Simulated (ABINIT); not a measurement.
# Beyond one shot: MgO (P6_3mc)

Wanted: G0W0 and self-consistent gaps of MgO (P6_3mc), with the cost of the cycles.

Program: ABINIT 10.8.3. Level of theory: LDA and many-body steps on it, plane waves. Results are calculated unless marked as measured.

Report form: the programs' logs are mostly left out.

**1. Starting point**

The structure is hexagonal, space group P6_3mc (No. 186). Conventional cell: a = 3.308 Å, b = 3.308 Å, c = 4.983 Å, α = 90.00°, β = 90.00°, γ = 120.00°. Mg has 4 O at 1.97 to 1.99 Å nearest. O has 4 Mg at 1.97 to 1.99 Å nearest. Farther neighbours and most contacts between anions are not listed.

The cell and positions are those that the Materials Project relaxed with its own functionals (PBE, PBE+U or r2SCAN), kept fixed. This is not the form that MgO usually takes at ambient conditions.

**2. Empty states on the mesh, 3×3×4 mesh, 251 bands**

This step: ABINIT 10.8.3; DFT, LDA, plane waves, norm-conserving pseudopotentials.

The sums over transitions need many empty states on a uniform mesh; this step solves for them.

run.abi reads:

```
acell 3*1.0 Angstrom
rprim 
  3.307786986490 0.000000000027 0.000000000000
  -1.653893493269 2.864627560595 0.000000000000
  0.000000000000 0.000000000000 4.982881670000
ntypat 2
znucl 12 8
natom 4
typat 1 1 2 2
xred 
  0.333333333333 0.666666666667 0.002159740000
  0.666666666667 0.333333333333 0.502159740000
  0.333333333333 0.666666666667 0.402440260000
  0.666666666667 0.333333333333 0.902440260000
pp_dirpath "pseudos"
pseudos "Mg.upf, O.upf"
ecut 38
ngkpt 3 3 4
nshiftk 1
shiftk 0 0 0
kptopt 1
chksymbreak 0
irdden 1
istwfk *1
nband 251
prtvol 0
optdriver 6
gwr_task "HDIAGO"
paral_kgb 0
occopt 1
indata_prefix "in"
outdata_prefix "out"
tmpdata_prefix "tmp"
```

Launch:

```bash
$ OMP_NUM_THREADS=1 mpirun -n 8 abinit run.abi > log
```

Run time: 52 s. Hardware: 8 MPI ranks of Arm Neoverse V2, shared host; peak memory 5.9 GiB; 6.9 min of CPU time.

This step gave:

* gap: 3.379 eV
* k of the valence top: 0, 0, 0
* k of the conduction bottom: 0, 0, 0
* least direct gap: 3.379 eV
* k points computed: 9
* lowest point of the top converged band, above the valence top: 154.3283 eV

On this mesh the gap is 3.379 eV.

The density comes from a self-consistent run that is not shown.

**3. Screening, 3×3×4 mesh, 243 bands, screening to 244.9 eV**

The RPA dielectric matrix is built and inverted for each q.

This step: RPA screening on LDA, plane waves, norm-conserving pseudopotentials.

run.abi: that of step 2 with these lines changed.

```diff
@@ -22,10 +22,11 @@
 chksymbreak 0
-irdden 1
 istwfk *1
-nband 251
-prtvol 0
-optdriver 6
-gwr_task "HDIAGO"
-paral_kgb 0
 occopt 1
+irdwfk 1
+optdriver 3
+nband 243
+ecuteps 9
+inclvkb 2
+awtr 1
+symchi 1
 indata_prefix "in"
```

Elapsed: 51 s, on 8 MPI ranks; peak memory 2 GiB; 6.8 min of CPU time.

This step gave:

```
ε∞ with local fields, on this mesh, along the program's q direction : 3.082
the same without local fields                                       : 3.336
plasma frequency                                                    : 30.57 eV
plane waves in the screening matrix                                 : 439
```

Local fields lower ε∞ by 8 %. On a Γ-centred mesh this coarse the value itself is usually too large, while a short band sum pulls it down.

**4. G0W0**

The self-energy is evaluated for the states that the input lists, and the levels follow from it, in one-shot runs by the linearised quasiparticle equation.

This step: G0W0 on LDA, plane waves, norm-conserving pseudopotentials.

run.abi: that of step 3 with these lines changed.

```diff
@@ -25,8 +25,17 @@
 irdwfk 1
-optdriver 3
+optdriver 4
 nband 243
+gwcalctyp 0
+ecutsigx 38
+symsigma 1
+nkptgw 2
+kptgw 
+  0.0000000000 0.0000000000 0.0000000000
+  0.0000000000 0.0000000000 0.5000000000
+bdgw 
+  14 18
+  13 18
 ecuteps 9
-inclvkb 2
-awtr 1
-symchi 1
+irdscr 1
+ppmodel 1
 indata_prefix "in"
```

Elapsed: 24 s, on 8 MPI ranks; peak memory 2.3 GiB; 3.2 min of CPU time.

This step gave:

```
G0W0 gap on the points computed              : 5.668 eV
starting gap on the mesh                     : 3.379 eV
k of the valence top                         : 0, 0, 0
k of the conduction bottom                   : 0, 0, 0
Z at the valence top                         : 0.792
Z at the conduction bottom                   : 0.855
least direct G0W0 gap on the computed points : 5.668 eV
```

The gap on the mesh goes from 3.38 eV to 5.67 eV, a correction of +2.29 eV.

**5. evGW0, cycle 1**

This step: evGW0 on LDA, plane waves, norm-conserving pseudopotentials.

run.abi: that of step 4 with these lines changed.

```diff
@@ -27,12 +27,26 @@
 nband 243
-gwcalctyp 0
+gwcalctyp 10
 ecutsigx 38
 symsigma 1
-nkptgw 2
+nkptgw 9
 kptgw 
   0.0000000000 0.0000000000 0.0000000000
+  0.3333333333 0.0000000000 0.0000000000
+  0.3333333333 0.3333333333 0.0000000000
+  0.0000000000 0.0000000000 0.2500000000
+  0.3333333333 0.0000000000 0.2500000000
+  0.3333333333 0.3333333333 0.2500000000
   0.0000000000 0.0000000000 0.5000000000
+  0.3333333333 0.0000000000 0.5000000000
+  0.3333333333 0.3333333333 0.5000000000
 bdgw 
-  14 18
-  13 18
+  11 40
+  11 40
+  11 40
+  11 40
+  11 40
+  11 40
+  11 40
+  11 40
+  11 40
 ecuteps 9
```

Wall time 15 min (8 MPI ranks); peak memory 4.1 GiB.

Numbers from this step:

```
quasiparticle gap on the mesh                         : 6.163 eV
gap of the density functional on the mesh             : 3.379 eV
k of the valence top                                  : 0, 0, 0
k of the conduction bottom                            : 0, 0, 0
Z at the valence top                                  : 0.792
Z at the conduction bottom                            : 0.855
least direct quasiparticle gap on the computed points : 6.163 eV
```

Against G0W0 in ABINIT (3×3×4 mesh, 243 bands, screening to 244.9 eV, Godby-Needs plasmon pole), the gap moves by +0.495 eV. This first cycle still uses the starting levels; it takes the full correction, at all points of the mesh, and its linearised value is 5.668 eV.

**6. evGW0, cycle 2**

The corrected levels of the last cycle go back in.

run.abi: that of step 5 with these lines changed.

```diff
@@ -54,2 +54,3 @@
 ppmodel 1
+irdqps 1
 indata_prefix "in"
```

The job ended after 15 min (8 MPI ranks; peak memory 4.1 GiB).

Numbers from this step:

```
quasiparticle gap on the mesh                         : 6.022 eV
gap of the density functional on the mesh             : 3.379 eV
k of the valence top                                  : 0, 0, 0
k of the conduction bottom                            : 0, 0, 0
least direct quasiparticle gap on the computed points : 6.022 eV
```

Against the cycle before, the gap moves by −0.141 eV.

**7. evGW0, cycle 3**

run.abi is that of step 6.

Elapsed: 15 min, on 8 MPI ranks; peak memory 4.1 GiB.

This step gave:

```
quasiparticle gap on the mesh                         : 6.025 eV
gap of the density functional on the mesh             : 3.379 eV
k of the valence top                                  : 0, 0, 0
k of the conduction bottom                            : 0, 0, 0
least direct quasiparticle gap on the computed points : 6.025 eV
```

Against the cycle before, the gap moves by +0.003 eV.

**8. The runs together**

Times are wall times on 8 MPI ranks of Arm Neoverse V2, shared host, good to a factor of about two. A run's time includes the screening step that it read.

| run | mesh | bands | screening cutoff (eV) | DFT gap (eV) | gap on the mesh (eV) | direct (eV) | ε∞ used | time |
| --- | --- | --- | --- | --- | --- | --- | --- | --- |
| G0W0 | 3×3×4 | 243 | 244.9 | 3.379 | 5.668 | 5.668 | 3.08 | 76 s |
| evGW0, cycle 1 | 3×3×4 | 243 | 244.9 | 3.379 | 6.163 | 6.163 | 3.08 | 16 min |
| evGW0, cycle 2 | 3×3×4 | 243 | 244.9 | 3.379 | 6.022 | 6.022 | 3.08 | 16 min |
| evGW0, cycle 3 | 3×3×4 | 243 | 244.9 | 3.379 | 6.025 | 6.025 | 3.08 | 16 min |

**9. Summary of results**

| Quantity | Value |
| --- | --- |
| G0W0 | 5.668 eV |
| evGW0, cycle 1 | 6.163 eV |
| evGW0, cycle 2 | 6.022 eV |
| evGW0, cycle 3 | 6.025 eV |
| known limits | not at the basis limit; coarse k mesh |

In words: Only the bands that the input lists are updated; the others, empty or deep, keep the functional's energies or take a rigid shift. evGW0 ends at 6.02 eV, +0.36 eV from G0W0, after 3 cycles that took 45 min beside the first screening; the last moved the gap by 0.003 eV. The first cycle of evGW0 takes the full correction, without the factor Z, so it overshoots the one-shot value. Bands and cutoff are finite, so the gap is not at the basis limit. The miss can reach some tenths of an eV and take either sign; the mesh is an error of its own. The 3×3×4 mesh is coarse for this cell, which bears on the long-range parts of exchange and screening.

[Paths, hosts, dates, memory and timing lines, banners, echoed tables and standing remarks are left out of the program output.]

[Logs are printed without paths, hosts, clocks, repeated set-up lines and the standing remarks that a program may print on its own settings, such as how far it seeks lower states.]

[Runs of the session that timed out or met a known fault of the program may be left out.]

[Hosts, paths, dates, database ids (printed as entryN), source tags and the programs' standing remarks are cut or masked in the printed files.]

[G0W0 gaps are taken among the corrected bands and points alone; a level outside them can change the order at an edge.]

[Where the unnamed code stands beside ABINIT at settings called matched, ABINIT's density can come from a denser mesh and the files from another edition; pairs whose starting gaps differed by over 0.03 eV were left out, so agreement reads better than it is.]
